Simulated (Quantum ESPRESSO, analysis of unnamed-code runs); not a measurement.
# V_N in AlN (P6_3mc): configuration coordinates (+1/0) (Quantum ESPRESSO), part 2 of 2

How strongly does a change of charge (+1/0) at V_N couple to the lattice of AlN (P6_3mc)? Model: a cell of 72 host atoms with 1 N taken out.

Quantum ESPRESSO 7.5; Quantum ESPRESSO plane-wave DFT, PBE, PseudoDojo 0.4.1 SR PBE standard potentials; two charge states of a defect supercell and the line between their minima.

So far: Set-up; Relaxation at charge +1; Relaxation at charge 0.

## 3. Relaxation at charge 0 (continued)

Level of this step: Quantum ESPRESSO plane-wave DFT, PBE, PseudoDojo 0.4.1 SR PBE standard potentials; relaxation of all atoms of a defect supercell at fixed charge in a uniform background (Quantum ESPRESSO).

The steps of the relaxation:

```tsv
step	energy less that of the first step (eV)
0	0.0000
1	-0.4295
2	-0.5641
3	-0.5924
4	-0.6136
5	-0.6328
6	-0.6423
7	-0.6462
8	-0.6495
9	-0.6504
10	-0.6509
11	-0.6511
```

The atoms that moved most (Å):

```tsv
atom	dx	dy	dz	length
Al33	0.029	-0.012	-0.106	0.111
Al26	0.004	0.057	0.056	0.080
Al34	0.045	-0.022	0.062	0.079
Al57	-0.033	-0.027	0.049	0.065
N28	-0.011	-0.028	-0.055	0.063
N59	0.024	0.001	-0.048	0.054
Al30	-0.024	-0.018	-0.045	0.054
Al61	0.025	-0.012	-0.042	0.050
```

Levels next to the filling edge at the end (bands from 1, the run's own zero):

```tsv
spin	band	energy (eV)	filled by count
up	138	6.612	yes
up	139	6.662	yes
up	140	6.663	yes
up	141	6.848	yes
up	142	10.188	yes
up	143	10.972	no
up	144	11.001	no
up	145	11.175	no
up	146	11.923	no
up	147	11.930	no
down	137	6.378	yes
down	138	6.668	yes
down	139	6.668	yes
down	140	6.834	yes
down	141	6.866	yes
down	142	10.909	no
down	143	11.194	no
down	144	11.207	no
down	145	11.222	no
down	146	12.008	no
```

First to last step the energy falls by 0.651 eV; the largest move, 0.11 Å, is that of Al33.

## 4. Single points along the line

The straight line between the two minima reduces the change of structure to one coordinate; points past both ends test how harmonic the wells are.

R(λ) = R₀ + λ (R₁ − R₀), centre of mass held: λ = 0 is the minimum of charge 0, λ = 1 that of charge +1. One of the runs, charge +1 at λ = 0:

File pw.in:

```
&CONTROL
  calculation = 'scf'
  prefix = 'pwscf'
  outdir = './tmp'
  pseudo_dir = './pseudo'
  tprnfor = .true.
  disk_io = 'low'
/
&SYSTEM
  ibrav = 0
  nat = 71
  ntyp = 2
  ecutwfc = 84
  nbnd = 149
  occupations = 'smearing'
  smearing = 'fd'
  degauss = 0.00073499
  tot_charge = 1
  nosym = .true.
/
&ELECTRONS
  conv_thr = 7d-08
  electron_maxstep = 100
  mixing_beta = 0.5
  startingpot = 'file'
  startingwfc = 'file'
/
ATOMIC_SPECIES
Al    26.9815 Al.upf
N     14.0070 N.upf
CELL_PARAMETERS angstrom
   9.3846425199    0.0000000000    0.0000000000
  -4.6923214100    8.1273389100    0.0000000000
   0.0000000000    0.0000000000   10.0306231666
ATOMIC_POSITIONS crystal
Al     0.2231947694    0.1118474981    0.2484993399
Al     0.1111094708    0.2220664863    0.4999847218
[... 23 atom lines left out ...]
Al     0.4471360104    0.2285382758    0.5024933068
[... 6 atom lines left out ...]
Al     0.5560648891    0.4428654695    0.2403248410
Al     0.4470346603    0.5524432419    0.5054647587
[... 1 atom line left out ...]
Al     0.5549567210    0.4444013022    0.7454386316
[... 5 atom lines left out ...]
N      0.5554213731    0.7745538528    0.4409077040
[... 14 atom lines left out ...]
Al     0.7708934453    0.5524095294    0.5028403764
[... 13 atom lines left out ...]
N      0.7776062832    0.8887492026    0.6908468409
K_POINTS gamma
```

The run is started by

```bash
$ OMP_NUM_THREADS=1 mpirun -n 4 pw.x -in pw.in > pw.out
```

The program printed:

```text
[shortened: banners, details of potentials and solvers, and blank lines are left out]
[banner, memory and clock lines left out]
     gamma-point specific algorithms are used
     bravais-lattice index     =            0
     lattice parameter (alat)  =      17.7344  a.u.
     unit-cell volume          =    5162.8632 (a.u.)^3
     number of atoms/cell      =           71
     number of atomic types    =            2
     number of electrons       =       282.00
     number of Kohn-Sham states=          149
     kinetic-energy cutoff     =      84.0000  Ry
     charge density cutoff     =     336.0000  Ry
     scf convergence threshold =      7.0E-08
     mixing beta               =       0.5000
     number of iterations used =            8  plain     mixing
     Exchange-correlation= PBE
                           (   1   4   3   4   0   0   0)
     crystal axes: (cart. coord. in units of alat)
               a(1) = (   1.000000   0.000000   0.000000 )
[...]
The initial density is read from file :
     ./tmp/pwscf.save/charge-density
     Self-consistent Calculation
     iteration #  1     ecut=    84.00 Ry     beta= 0.50
[...]
total energy              =    -900.04882462 Ry
     estimated scf accuracy    <       1.93347771 Ry
     iteration #  2     ecut=    84.00 Ry     beta= 0.50
[...]
total energy              =    -900.55387379 Ry
     estimated scf accuracy    <       0.00000011 Ry
     iteration # 13     ecut=    84.00 Ry     beta= 0.50
[...]
k = 0.0000 0.0000 0.0000 ( 33574 PWs)   bands (ev):
    -8.1102  -7.3315  -7.2157  -7.0345  -7.0337  -6.8883  -6.8866  -6.8362
[...]
the Fermi energy is     7.4963 ev
!    total energy              =    -900.55387378 Ry
     estimated scf accuracy    <       0.00000002 Ry
[...]
convergence has been achieved in  13 iterations
     Forces acting on atoms (cartesian axes, Ry/au):
     atom    1 type  1   force =    -0.01283373   -0.01091974   -0.00286853
[...]
Total force =     0.180484     Total SCF correction =     0.000234
```

Energies over each state's relaxed minimum (eV):

```tsv
λ	Q (amu½ Å)	charge +1	charge 0
-0.4	-0.490	0.9257	0.0749
0	0.000	0.4709	0.0000
0.5	0.612	0.1173	0.1137
1	1.225	0.0000	0.4330
1.4	1.715	0.0737	0.6825 *
```

A star marks a point with partly filled levels or a much changed spin density, which may lie on another state.

## 5. Configuration-coordinate diagram

Each curve is fitted by a parabola E = ½ Ω² Q² through its minimum; S = relaxation energy / ħΩ. Starred points are left out of the fits.

ΔQ = 1.225 amu½ Å, ΔR = 0.263 Å, modal mass 21.7 amu.

```tsv
state	ħΩ (meV)	relaxation energy (eV)	S	largest miss (meV)
charge +1	51.3	0.471	9.18	1.8
charge 0	49.2	0.433	8.79	5.3
```

## 6. What came out

| Item | Value |
| --- | --- |
| ΔQ | 1.22 amu½ Å |
| relaxation energy of charge plus 1 | 0.47 eV |
| relaxation energy of charge 0 | 0.43 eV |
| Huang–Rhys factor of charge 0 | 8.8 |

In words: The change of charge moves the atoms by ΔQ = 1.22 amu½ Å, and the cell's lattice takes up 0.47 eV (charge +1) and 0.43 eV (charge 0). From the minimum of charge 0 to that of charge +1 the largest moves are 0.07 to 0.10 Å, by 3 Al and 2 N atoms, 1.9 to 3.2 Å from the defect's centre. These are differences at fixed charge from uncorrected cell energies; ions beyond the cell can't answer, so in an ionic host they are too small. No level is placed here, since that needs the host's edges and a correction. Limits: one start from small random displacements, which can miss a deeper distorted minimum; one cell of 71 atoms at the zone centre, images 9.4 Å apart; that one point can miss the host's band edges, so a level near an edge may be bound by the sampling alone; PBE makes the gap too small and tends to spread out bound carriers.

[Logs are printed without paths, hosts, clocks, repeated set-up lines and the standing remarks that a program may print on its own settings, such as how far it seeks lower states.]

[Hosts, paths, dates, database ids (printed as entryN), source tags and the programs' standing remarks are cut or masked in the printed files.]
